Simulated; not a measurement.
# Be3N2, mode at Γ of 90.3i cm⁻¹, pattern of space group no. 5: energy from the parent against largest atomic shift, fitted and tested on a withheld row

System: Be3N2, mode at Γ of 90.3i cm⁻¹, pattern of space group no. 5, 3 Be and 2 N in the cell. Cell as run: a = 2.805, b = 2.805, c = 4.633 Å, angles 90.0, 90.0, 120.0°, 5 atoms. From the study “What Be3N2 (P-3m1) distorts into”.

Method: DFT PBEsol, scalar-relativistic, plane waves, PAW. Settings shared by all rows: cutoff 420 eV. How so shallow a well moves with the k mesh was not tested. Each path keeps the symmetry of its pattern, so a lower phase may lie along a pattern not tried.

Results; the value marked ? is withheld:

```
largest atomic shift (Å)  energy from the parent (meV/atom)
                       0                              0.000
                    0.04                             -0.049
                    0.08                                  ?
                    0.14                             -0.193
                    0.22                              1.064
                    0.32                              7.854
```

Q: Choose a law, fit it, and give the withheld energy from the parent (largest atomic shift = 0.08 Å).

**Law.** Measured from the parent, where it is zero, the energy is expanded in even powers of the amplitude, as for a mode whose two signs are alike. In symbols, E = c2 u² + c4 u⁴ + c6 u⁶, with energy from the parent in meV/atom.

**Fit.** Least squares on 4 rows gives c2 = -32.5615, c4 = 1180.7 and c6 = -1110.4.

```
largest atomic shift (Å)  computed      fit  computed − fit
                    0.04    -0.049  -0.0491          0.0001
                    0.14    -0.193  -0.1930          0.0000
                    0.22     1.064   1.0640          0.0000
                    0.32     7.854   7.8540          0.0000
```

The quadratic term is negative, so the parent is unstable along this mode; the fit's minimum lies at u = 0.119 Å, 0.227 meV/atom down.

**Prediction.** At largest atomic shift = 0.08 Å the law predicts -0.1603 meV/atom. The computed value is -0.161 meV/atom, within one unit of its last digit of the prediction. The row lies between fitted rows, so this is an interpolation.

Measured cost of this study's runs, whether or not they are used above (PBEsol, Be3N2, cutoff 420 eV), all on 4 threads of Arm Neoverse V1, shared host:

| run | atoms | k-mesh | q-mesh | runs | wall time |
| --- | --- | --- | --- | --- | --- |
| SCF | 5 | 9×9×4 | – | 1 | 1 s |
| cell relaxation | 5 | 9×9×6 | – | 2 | 1.2 to 5.1 s each |
| DFPT phonons and Raman tensors | 5 | 9×9×6 | – | 1 | 3.9 min |
| DFPT phonons | 5 | 9×9×6 | 3×3×2 | 1 | 62 s |
| DFPT phonons | 5 | 12×12×8 | 4×4×4 | 1 | 7.4 min |
| SCF | 15 | 6×6×6 | – | 8 | 2 to 2.8 s each |
| SCF | 10 | 8×8×8 | – | 8 | 3.5 to 4.5 s each |
| cell relaxation | 15 | 6×6×6 | – | 2 | 9.3 to 26 s each |
| cell relaxation | 10 | 8×8×8 | – | 1 | 48 s |
| SCF | 5 | 9×9×6 | – | 7 | 0.56 to 3.9 s each |
| cell relaxation | 10 | 8×8×6 | – | 1 | 6.4 s |
| DFPT phonons | 10 | 8×8×6 | – | 1 | 2.3 min |

[Logs are printed without paths, hosts, clocks, repeated set-up lines and the standing remarks that a program may print on its own settings, such as how far it seeks lower states.]

[Hosts, paths, dates, database ids (printed as entryN), source tags and the programs' standing remarks are cut or masked in the printed files.]
